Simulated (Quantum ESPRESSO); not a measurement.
# Si: vibrational entropy S against temperature, fitted and tested on a withheld row

The database entry behind the starting cell differs from later determinations by our own check (about 0.1 % short), so it need not match the best structure at ambient conditions.

System: Si, 2 Si in the cell, space group Fd-3m. Cell as run: a = 3.814, b = 3.814, c = 3.814 Å, angles 60.0, 60.0, 60.0°, 2 atoms. From the study “Si (Fd-3m): phonons by linear response”.

Method: DFT LDA, scalar-relativistic, plane waves, PseudoDojo norm-conserving pseudopotentials (Quantum ESPRESSO 7.5). Settings shared by all rows: cutoff 32 Ry, 8×8×8 k-mesh, fixed occupations, 4×4×4 q-mesh, acoustic sum rule “simple”, DOS mesh 14×14×14. These are harmonic frequencies at zero temperature: anharmonic shifts and linewidths and thermal expansion are left out.

Harmonic thermodynamic functions per atom, summed over the density of states scaled to three modes an atom; melting is ignored.

Results; the value marked ? is withheld:

```csv
temperature (K),vibrational entropy S (J/mol-atom/K)
0,0.00
50,0.89
100,4.27
200,12.31
300,19.59
400,25.62
500,30.61
600,34.84
700,38.49
800,41.69
900,44.54
1000,?
```

**Question.** What vibrational entropy S should the row at temperature = 1000 K hold? Fit a suitable law to the other rows.

**Law.** At high temperature the harmonic entropy is S = 3R [ln(T/θ₀) + 1] + b/T², with kθ₀ the geometric mean of ħω, so S − 3R ln T is a straight line in 1/T² (3R = 24.943 J/(mol K), T in K). Only rows from 300 K up are used. In symbols, S − 3R ln T = c0 + c1 (10⁴/T²), with vibrational entropy S in J/mol-atom/K.

**Fit.** Least squares on 7 rows: the means are 0.0413953 for 10⁴/T² and -124.39 for S − 3R ln T; the sums about the means are Sxx = 0.00744136 and Sxy = 0.185105. So c1 = Sxy/Sxx = 24.8751 and c0 = -124.39 − c1 × 0.0413953 = -125.42.

```csv
temperature (K),10⁴/T²,S − 3R ln T,computed,fit,computed − fit
300,0.11111,-122.6817,19.59,19.616,-0.026
400,0.0625,-123.8275,25.62,25.582,0.038
500,0.04,-124.4035,30.61,30.588,0.022
600,0.027778,-124.7212,34.84,34.832,0.008
700,0.020408,-124.9162,38.49,38.494,-0.004
800,0.015625,-125.0469,41.69,41.706,-0.016
900,0.012346,-125.1349,44.54,44.562,-0.022
```

The intercept is 3R (1 − ln θ₀), so θ₀ = exp(1 − c0/3R) = 415 K, or 288 cm⁻¹.

**Prediction.** At temperature = 1000 K, 10⁴/T² = 0.01, the fit gives S − 3R ln T = -125.1712, so the law predicts 47.132 J/mol-atom/K. The computed value is 47.10 J/mol-atom/K, 0.032 below the prediction (0.1 % of it). The row lies beyond the fitted rows, so this is an extrapolation.

Wall times in the study that this comes from, which may hold more runs than are used here (LDA, Si, 2 atoms, k-mesh 8×8×8, cutoff 32 Ry), on shared hosts:

| program | run | q-mesh | hardware | wall time |
| --- | --- | --- | --- | --- |
| Quantum ESPRESSO's pw.x | SCF | – | 4 MPI ranks of Intel Xeon Platinum 8581C at 2.30GHz (Emerald Rapids) | 1.6 s |
| Quantum ESPRESSO's ph.x | phonons by linear response | 4×4×4 | 4 MPI ranks of Intel Xeon Platinum 8581C at 2.30GHz (Emerald Rapids) | 2.9 min |
| Quantum ESPRESSO's matdyn.x | phonon density of states | 4×4×4 | 1 thread of Intel Xeon Platinum 8581C at 2.30GHz (Emerald Rapids) | 3.2 s |

Each time is that of one step. Some steps read the files of earlier runs, which need not all be listed here.

[Host names and launcher messages were left out of these logs when they were recorded.]

[Logs are printed without paths, hosts, clocks, repeated set-up lines and the standing remarks that a program may print on its own settings, such as how far it seeks lower states.]

[Hosts, paths, dates, database ids (printed as entryN), source tags and the programs' standing remarks are cut or masked in the printed files.]
